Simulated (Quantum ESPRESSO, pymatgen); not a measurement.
**Which functional reproduces the cell of Ba2CoWO6?**

The experiment: a structure determination of Ba2CoWO6 (Journal of Applied Physics 38 1459 1967; from the Crystallography Open Database) gives coordinates of symmetry Fm-3m and, in the standard setting, a = 8.1030 Å; the temperature isn't stated. Of 1 other database entry left by a screen for date, conditions and known doubts (one for each paper, copies merged, outliers from papers on other subjects dropped), 1 agrees within 0.3 % on the edges; its volume differs by +0.2 %. The runs start from another database entry of the same phase, one of these (a = 8.1080 Å). The calculations give a static lattice, without the thermal and zero-point expansion that the measured cell holds, so a cell somewhat smaller than measured can be the better one. Measured, Ba2CoWO6 is antiferromagnetic below 14 K (arxiv:2408.08680), and the spin runs start from parallel moments. How near does each level of theory come, and at what cost?

Method: plane-wave DFT, scalar-relativistic, without spin-orbit coupling; levels PBEsol, LDA, PBEsol+U, rVV10, rev-vdW-DF2 and PBEsol-D3(BJ), program as each step says, in Quantum ESPRESSO 7.5.

## (1) The structure

It takes space group Fm-3m (No. 225, cubic). The conventional cell has a = 8.108 Å, b = 8.108 Å, c = 8.108 Å, α = 90.00°, β = 90.00°, γ = 90.00°. Ba has 12 O at 2.87 Å nearest. Co has 6 O at 2.13 Å nearest. Nearest to W lie 6 O at 1.93 Å. Nearest to O lie 1 W at 1.93 Å and 1 Co at 2.13 Å and 4 Ba at 2.87 Å. Farther neighbours and most contacts between anions are not listed.

## (2) PBEsol, the base run (Quantum ESPRESSO, GBRV 1.5 ultrasoft)

PBEsol is the base level; it sets the cell against which the other runs are read. The cutoff is 544 eV.

File pw.in:

```
&control
  calculation = 'vc-relax'
  pseudo_dir = './'
  outdir = './tmp'
  disk_io = 'none'
  tstress = .true.
  tprnfor = .true.
  forc_conv_thr = 3.89e-04
  etot_conv_thr = 1.0e-4
  nstep = 60
/
&system
  ibrav = 0
  nat = 10
  ntyp = 4
  ecutwfc = 40
  ecutrho = 240
  occupations = 'smearing'
  smearing = 'fd'
  degauss = 0.00367
  nspin = 2
  starting_magnetization(2) = 0.40
/
&electrons
  conv_thr = 5.0e-08
  mixing_beta = 0.4
  electron_maxstep = 120
/
&ions
/
&cell
  press_conv_thr = 0.15
/
ATOMIC_SPECIES
  Ba 137.327 ba_pbesol_v1.uspp.F.UPF
  Co 58.933 co_pbesol_v1.2.uspp.F.UPF
  W 183.840 w_pbesol_v1.2.uspp.F.UPF
  O 15.999 o_pbesol_v1.2.uspp.F.UPF
CELL_PARAMETERS angstrom
  0.00000000 4.05399500 4.05399500
  4.05399500 0.00000000 4.05399500
  4.05399500 4.05399500 0.00000000
ATOMIC_POSITIONS crystal
  Ba 0.25000000 0.25000000 0.25000000
  Ba 0.75000000 0.75000000 0.75000000
  Co 0.00000000 0.00000000 0.00000000
  W 0.50000000 0.50000000 0.50000000
  O 0.73750000 0.26250000 0.26250000
  O 0.26250000 0.73750000 0.26250000
  O 0.26250000 0.73750000 0.73750000
  O 0.73750000 0.26250000 0.73750000
  O 0.26250000 0.26250000 0.73750000
  O 0.73750000 0.73750000 0.26250000
K_POINTS automatic
  6 6 6 0 0 0
```

The run is started by

```
> OMP_NUM_THREADS=1 mpirun -n 4 pw.x -nk 4 -in pw.in > pw.x.log
```

Output:

```text
Program PWSCF v.7.5 starts

     This program is part of the open-source Quantum ESPRESSO suite
     for quantum simulation of materials; please cite
         "P. Giannozzi et al., J. Phys.:Condens. Matter 21 395502 (2009);
         "P. Giannozzi et al., J. Phys.:Condens. Matter 29 465901 (2017);
         "P. Giannozzi et al., J. Chem. Phys. 152 154105 (2020);
          URL
     in publications or presentations arising from this work. More details at

     Parallel version (MPI & OpenMP), running on       4 processor cores
     Number of MPI processes:                 4
     Threads/MPI process:                     1

     MPI processes distributed on     1 nodes
     38399 MiB available memory on the printing compute node when the environment starts

     Current dimensions of program PWSCF are:
     Max number of different atomic species (ntypx) = 10
     Max number of k-points (npk) =  40000
     Max angular momentum in pseudopotentials (lmaxx) =  4
     Message from routine setup:
     using ibrav=0 with symmetry is DISCOURAGED, use correct ibrav instead

     K-points division:     npool     =       4
     Subspace diagonalization in iterative solution of the eigenvalue problem:
     a serial algorithm will be used

     G-vector sticks info
     --------------------
     sticks:   dense  smooth     PW     G-vecs:    dense   smooth      PW
     Sum        1945    1285    379                56737    30731    4909

     Using Slab Decomposition

     bravais-lattice index     =            0
     lattice parameter (alat)  =      10.8342  a.u.
     unit-cell volume          =     899.2413 (a.u.)^3
     number of atoms/cell      =           10
     number of atomic types    =            4
     number of electrons       =        87.00
     number of Kohn-Sham states=           53
     kinetic-energy cutoff     =      40.0000  Ry
     charge density cutoff     =     240.0000  Ry
     scf convergence threshold =      5.0E-08
     mixing beta               =       0.4000
     number of iterations used =            8  plain     mixing
     energy convergence thresh.=      1.0E-04
     force convergence thresh. =      3.9E-04
     press convergence thresh. =      1.5E-01
     Exchange-correlation= SLA  PW   PSX  PSC
                           (   1   4  10   8   0   0   0)
     nstep                     =           60

     celldm(1)=  10.834206  celldm(2)=   0.000000  celldm(3)=   0.000000
     celldm(4)=   0.000000  celldm(5)=   0.000000  celldm(6)=   0.000000

     crystal axes: (cart. coord. in units of alat)
               a(1) = (   0.000000   0.707107   0.707107 )
               a(2) = (   0.707107   0.000000   0.707107 )
               a(3) = (   0.707107   0.707107   0.000000 )

     reciprocal axes: (cart. coord. in units 2 pi/alat)
               b(1) = ( -0.707107  0.707107  0.707107 )
               b(2) = (  0.707107 -0.707107  0.707107 )
               b(3) = (  0.707107  0.707107 -0.707107 )

     PseudoPot. # 1 for Ba read from file:
     ./ba_pbesol_v1.uspp.F.UPF
     Pseudo is Ultrasoft + core correction, Zval = 10.0
     Generated by new atomic code, or converted to UPF format
     Using radial grid of  907 points,  7 beta functions with:
                l(1) =   0
                l(2) =   0
                l(3) =   1
                l(4) =   1
                l(5) =   2
                l(6) =   2
                l(7) =   3
     Q(r) pseudized with  6 coefficients,  rinner =    1.700   1.700   1.700
                                                       1.700   1.700   1.700
                                                       1.700

     PseudoPot. # 2 for Co read from file:
     ./co_pbesol_v1.2.uspp.F.UPF
     Pseudo is Ultrasoft + core correction, Zval = 17.0
     Generated by new atomic code, or converted to UPF format
     Using radial grid of  863 points,  6 beta functions with:
                l(1) =   0
                l(2) =   0
                l(3) =   1
[...]
Q(r) pseudized with  8 coefficients,  rinner =    1.200   1.200   1.200
                                                       1.200   1.200

     PseudoPot. # 3 for W  read from file:
     ./w_pbesol_v1.2.uspp.F.UPF
     Pseudo is Ultrasoft + core correction, Zval = 14.0
     Generated by new atomic code, or converted to UPF format
     Using radial grid of  923 points,  8 beta functions with:
[...]
Q(r) pseudized with  6 coefficients,  rinner =    1.350   1.350   1.350
                                                       1.350   1.350   1.350
                                                       1.350

     PseudoPot. # 4 for O  read from file:
     ./o_pbesol_v1.2.uspp.F.UPF
     Pseudo is Ultrasoft + core correction, Zval =  6.0
     Generated by new atomic code, or converted to UPF format
     Using radial grid of  737 points,  5 beta functions with:
[...]
Q(r) pseudized with  8 coefficients,  rinner =    0.900   0.900   0.900
                                                       0.900   0.900

     atomic species   valence    mass     pseudopotential
     Ba               10.00   137.32700     Ba( 1.00)
     Co               17.00    58.93300     Co( 1.00)
[...]
site n.     atom                  positions (alat units)
         1        Ba     tau(   1) = (   0.3501986   0.3501986   0.3501986  )
         2        Ba     tau(   2) = (   1.0505959   1.0505959   1.0505959  )
         3        Co     tau(   3) = (  -0.0000000   0.0000000   0.0000000  )
         4        W      tau(   4) = (   0.7003973   0.7003973   0.7003973  )
         5        O      tau(   5) = (   0.3622353   0.7003973   0.7003973  )
         6        O      tau(   6) = (   0.7003973   0.3622353   0.7003973  )
         7        O      tau(   7) = (   1.0385592   0.7003973   0.7003973  )
         8        O      tau(   8) = (   0.7003973   1.0385592   0.7003973  )
         9        O      tau(   9) = (   0.7003973   0.7003973   0.3622353  )
        10        O      tau(  10) = (   0.7003973   0.7003973   1.0385592  )

     number of k points=    16  Fermi-Dirac smearing, width (Ry)=  0.0037
     [... k-point list left out ...]

     Dense  grid:    55009 G-vectors     FFT dimensions: (  54,  54,  54)

     Smooth grid:    29939 G-vectors     FFT dimensions: (  45,  45,  45)

     Estimated max dynamical RAM per process >     209.84 MB

     Estimated total dynamical RAM >     758.78 MB

     Check: negative core charge=   -0.000006
     Generating pointlists ...

     Initial potential from superposition of free atoms

     starting charge      85.8720, renormalised to      87.0000

[...]
Starting wfcs are   76 randomized atomic wfcs

[...]
per-process dynamical memory:   125.5 Mb

     Self-consistent Calculation

[...]
c_bands:  1 eigenvalues not converged
[...]
total energy              =    -791.87916661 Ry
[...]
iteration # 10     ecut=    40.00 Ry     beta= 0.40
     Davidson diagonalization with overlap
     ethr =  1.34E-09,  avg # of iterations =  3.1

[...]
total cpu time spent up to now is      227.2 secs

     total energy              =    -791.87916692 Ry
     estimated scf accuracy    <       0.00000008 Ry

     total magnetization       =     3.00 Bohr mag/cell
     absolute magnetization    =     3.26 Bohr mag/cell

     iteration # 11     ecut=    40.00 Ry     beta= 0.40
     Davidson diagonalization with overlap
     ethr =  9.22E-11,  avg # of iterations =  3.4

[...]
total cpu time spent up to now is      231.4 secs

     total energy              =    -791.87916696 Ry
     estimated scf accuracy    <       0.00000006 Ry

     total magnetization       =     3.00 Bohr mag/cell
     absolute magnetization    =     3.26 Bohr mag/cell

     iteration # 12     ecut=    40.00 Ry     beta= 0.40
     Davidson diagonalization with overlap
     ethr =  6.61E-11,  avg # of iterations =  2.2

     negative rho (up, down):  1.193E-01 1.193E-01

     total cpu time spent up to now is      235.1 secs

     total energy              =    -791.87916697 Ry
     estimated scf accuracy    <          4.6E-09 Ry

     total magnetization       =     3.00 Bohr mag/cell
     absolute magnetization    =     3.26 Bohr mag/cell

     iteration # 13     ecut=    40.00 Ry     beta= 0.40
     Davidson diagonalization with overlap
     ethr =  5.29E-12,  avg # of iterations =  3.3

     negative rho (up, down):  1.193E-01 1.193E-01

     total cpu time spent up to now is      239.1 secs

     total energy              =    -791.87916697 Ry
     estimated scf accuracy    <          6.7E-10 Ry

     total magnetization       =     3.00 Bohr mag/cell
     absolute magnetization    =     3.26 Bohr mag/cell

     iteration # 14     ecut=    40.00 Ry     beta= 0.40
     Davidson diagonalization with overlap
     ethr =  7.68E-13,  avg # of iterations =  3.5

     negative rho (up, down):  1.193E-01 1.193E-01

     Magnetic moment per site  (integrated on atomic sphere of radius R)
[...]
atom   6 (R=0.139)  charge=  5.3123  magn=  0.0729
     atom   7 (R=0.139)  charge=  5.3123  magn=  0.0729
     atom   8 (R=0.139)  charge=  5.3123  magn=  0.0729
     atom   9 (R=0.139)  charge=  5.3123  magn=  0.0729
     atom  10 (R=0.139)  charge=  5.3123  magn=  0.0729

     total cpu time spent up to now is      243.3 secs

     End of self-consistent calculation
     [... eigenvalues left out ...]
     the Fermi energy is    12.6441 ev

!    total energy              =    -791.87916697 Ry
     estimated scf accuracy    <          7.6E-11 Ry
     smearing contrib. (-TS)   =      -0.00303285 Ry
     internal energy E=F+TS    =    -791.87613412 Ry

     The total energy is F=E-TS. E is the sum of the following terms:
     one-electron contribution =    -335.08754446 Ry
     hartree contribution      =     220.11492927 Ry
     xc contribution           =    -172.17981683 Ry
     ewald contribution        =    -504.72370210 Ry

     total magnetization       =     3.00 Bohr mag/cell
     absolute magnetization    =     3.26 Bohr mag/cell

     convergence has been achieved in  14 iterations

     negative rho (up, down):  1.193E-01 1.193E-01

     Forces acting on atoms (cartesian axes, Ry/au):

[...]
atom    6 type  4   force =     0.00000000   -0.00007580   -0.00000000
     atom    7 type  4   force =     0.00007580   -0.00000000    0.00000000
     atom    8 type  4   force =    -0.00000000    0.00007580    0.00000000
     atom    9 type  4   force =    -0.00000000    0.00000000   -0.00007580
     atom   10 type  4   force =     0.00000000   -0.00000000    0.00007580

     Total force =     0.000186     Total SCF correction =     0.000007

     Computing stress (Cartesian axis) and pressure

     negative rho (up, down):  1.193E-01 1.193E-01
          total   stress  (Ry/bohr**3)                   (kbar)     P=       -0.57
  -0.00000386  -0.00000000   0.00000000           -0.57       -0.00        0.00
  -0.00000000  -0.00000386   0.00000000           -0.00       -0.57        0.00
   0.00000000   0.00000000  -0.00000386            0.00        0.00       -0.57

     Message from routine punch:
     Nothing written, as per user request (disk_io='none')

     [... timings left out ...]
=------------------------------------------------------------------------------=
   JOB DONE.
=------------------------------------------------------------------------------=
```

The job ended after 4.1 min (4 MPI ranks of Arm Neoverse V2, shared host; peak memory 1 GiB).

Relaxation path:

```csv
step,energy less that of the first step (eV),largest force (eV/Å),volume (Å³)
1,0.0000,0.7083,133.25
2,-0.0616,0.3452,131.88
3,-0.0919,0.0142,129.24
4,-0.0921,0.0026,129.52
5,-0.0921,0.0001,129.50
6,-0.0794,0.0019,129.50
```

```csv
"conventional cell, symmetrised",before,after,change
a (Å),8.108,8.031,-0.9 %
b (Å),8.108,8.031,-0.9 %
c (Å),8.108,8.031,-0.9 %
volume (Å³/atom),13.33,12.95,-2.8 %
```

The atoms that moved most (Å, as changes of fractional coordinates times the final cell):

```csv
atom,dx,dy,dz,length
O6,0.000,-0.031,0.000,0.031
O5,-0.031,0.000,0.000,0.031
O9,0.000,0.000,-0.031,0.031
O8,0.000,0.031,0.000,0.031
O10,0.000,0.000,0.031,0.031
O7,0.031,0.000,0.000,0.031
```

Final coordinates:

```
Ba Co W O
1.0
     0.00000    4.01553    4.01553
     4.01553    0.00000    4.01553
     4.01553    4.01553    0.00000
Ba Co W O
2 1 1 6
Direct
  0.25000 0.25000 0.25000
  0.75000 0.75000 0.75000
  0.00000 0.00000 0.00000
  0.50000 0.50000 0.50000
  0.74141 0.25859 0.25859
  0.25859 0.74141 0.25859
  0.25859 0.74141 0.74141
  0.74141 0.25859 0.74141
  0.25859 0.25859 0.74141
  0.74141 0.74141 0.25859
```

Quantum ESPRESSO ends a cell relaxation with one calculation on a basis chosen anew, whose energy isn't comparable with those of the walk. The program keeps the symmetry of the start, so no distortion to lower symmetry was tested.

Conventional cell: a = 8.0311 Å (-0.89 %); volume 12.950 Å³ an atom; total moment 3.00 μB a primitive cell.

PBEsol: volume error -2.6 %. Part of it may come from the ferromagnetic order that the start imposes.

## (3) LDA

The local density approximation comes next; it usually gives cells that are too small.

pw.in: that of step 2 with these lines changed.

```diff
@@ -34,6 +34,6 @@
 ATOMIC_SPECIES
-  Ba 137.327 ba_pbesol_v1.uspp.F.UPF
-  Co 58.933 co_pbesol_v1.2.uspp.F.UPF
-  W 183.840 w_pbesol_v1.2.uspp.F.UPF
-  O 15.999 o_pbesol_v1.2.uspp.F.UPF
+  Ba 137.327 ba_lda_v1.uspp.F.UPF
+  Co 58.933 co_lda_v1.2.uspp.F.UPF
+  W 183.840 w_lda_v1.2.uspp.F.UPF
+  O 15.999 o_lda_v1.2.uspp.F.UPF
 CELL_PARAMETERS angstrom
```

Output:

```text
[banner, memory and clock lines left out]
Program PWSCF v.7.5 starts

          URL

     Message from routine setup:
     using ibrav=0 with symmetry is DISCOURAGED, use correct ibrav instead

     G-vector sticks info

     bravais-lattice index     =            0
     lattice parameter (alat)  =      10.8342  a.u.
     unit-cell volume          =     899.2413 (a.u.)^3
     number of atoms/cell      =           10
[...]
Computing stress (Cartesian axis) and pressure

     negative rho (up, down):  1.200E-01 1.200E-01
          total   stress  (Ry/bohr**3)                   (kbar)     P=       -0.84
[...]
0.00000000  -0.00000570  -0.00000000            0.00       -0.84       -0.00
  -0.00000000  -0.00000000  -0.00000570           -0.00       -0.00       -0.84

     Message from routine punch:
     Nothing written, as per user request (disk_io='none')

     [... timings left out ...]
[key lines of the parts left out:]
!    total energy              =    -792.86898245 Ry
total magnetization       =     3.00 Bohr mag/cell
the Fermi energy is    12.9524 ev
convergence has been achieved in  15 iterations
```

The job ended after 4.2 min (4 MPI ranks; peak memory 0.99 GiB; 17 min of CPU time).

Conventional cell: a = 7.9509 Å (-1.88 %); volume 12.566 Å³ an atom; total moment 3.00 μB a primitive cell.

LDA: volume error -5.5 %, against -2.6 % for PBEsol; the edges move by 1.00 % at most.

## (4) PBEsol+U (Co 3.3 eV)

A Hubbard U localises the open shell, which usually raises moments and volume.

pw.in: that of step 3 with these lines changed.

```diff
@@ -34,6 +34,6 @@
 ATOMIC_SPECIES
-  Ba 137.327 ba_lda_v1.uspp.F.UPF
-  Co 58.933 co_lda_v1.2.uspp.F.UPF
-  W 183.840 w_lda_v1.2.uspp.F.UPF
-  O 15.999 o_lda_v1.2.uspp.F.UPF
+  Ba 137.327 ba_pbesol_v1.uspp.F.UPF
+  Co 58.933 co_pbesol_v1.2.uspp.F.UPF
+  W 183.840 w_pbesol_v1.2.uspp.F.UPF
+  O 15.999 o_pbesol_v1.2.uspp.F.UPF
 CELL_PARAMETERS angstrom
@@ -55 +55,3 @@
   6 6 6 0 0 0
+HUBBARD ortho-atomic
+  U Co-3d 3.3
```

Output:

```text
[banner, memory and clock lines left out]
Program PWSCF v.7.5 starts

          URL

     Message from routine setup:
     using ibrav=0 with symmetry is DISCOURAGED, use correct ibrav instead

     G-vector sticks info

     bravais-lattice index     =            0
     lattice parameter (alat)  =      10.8342  a.u.
     unit-cell volume          =     899.2413 (a.u.)^3
     number of atoms/cell      =           10
[...]
Computing stress (Cartesian axis) and pressure

     negative rho (up, down):  1.194E-01 1.193E-01
          total   stress  (Ry/bohr**3)                   (kbar)     P=       -0.48
[...]
-0.00000000  -0.00000329  -0.00000000           -0.00       -0.48       -0.00
  -0.00000000   0.00000000  -0.00000329           -0.00        0.00       -0.48

     Message from routine punch:
     Nothing written, as per user request (disk_io='none')

     [... timings left out ...]
[key lines of the parts left out:]
!    total energy              =    -791.75999607 Ry
total magnetization       =     3.00 Bohr mag/cell
the Fermi energy is    12.0605 ev
convergence has been achieved in  14 iterations
```

Elapsed: 4.9 min, on 4 MPI ranks; peak memory 1 GiB; 20 min of CPU time.

Conventional cell: a = 8.0567 Å (-0.57 %); volume 13.074 Å³ an atom; total moment 3.00 μB a primitive cell.

PBEsol+U (Co 3.3 eV): volume error -1.7 %, against -2.6 % for PBEsol; the edges move by 0.32 % at most.

(Continued in part 2 of 2.)

[Logs are printed without paths, hosts, clocks, repeated set-up lines and the standing remarks that a program may print on its own settings, such as how far it seeks lower states.]

[Hosts, paths, dates, database ids (printed as entryN), source tags and the programs' standing remarks are cut or masked in the printed files.]

[Quantum ESPRESSO's closing line is left out.]
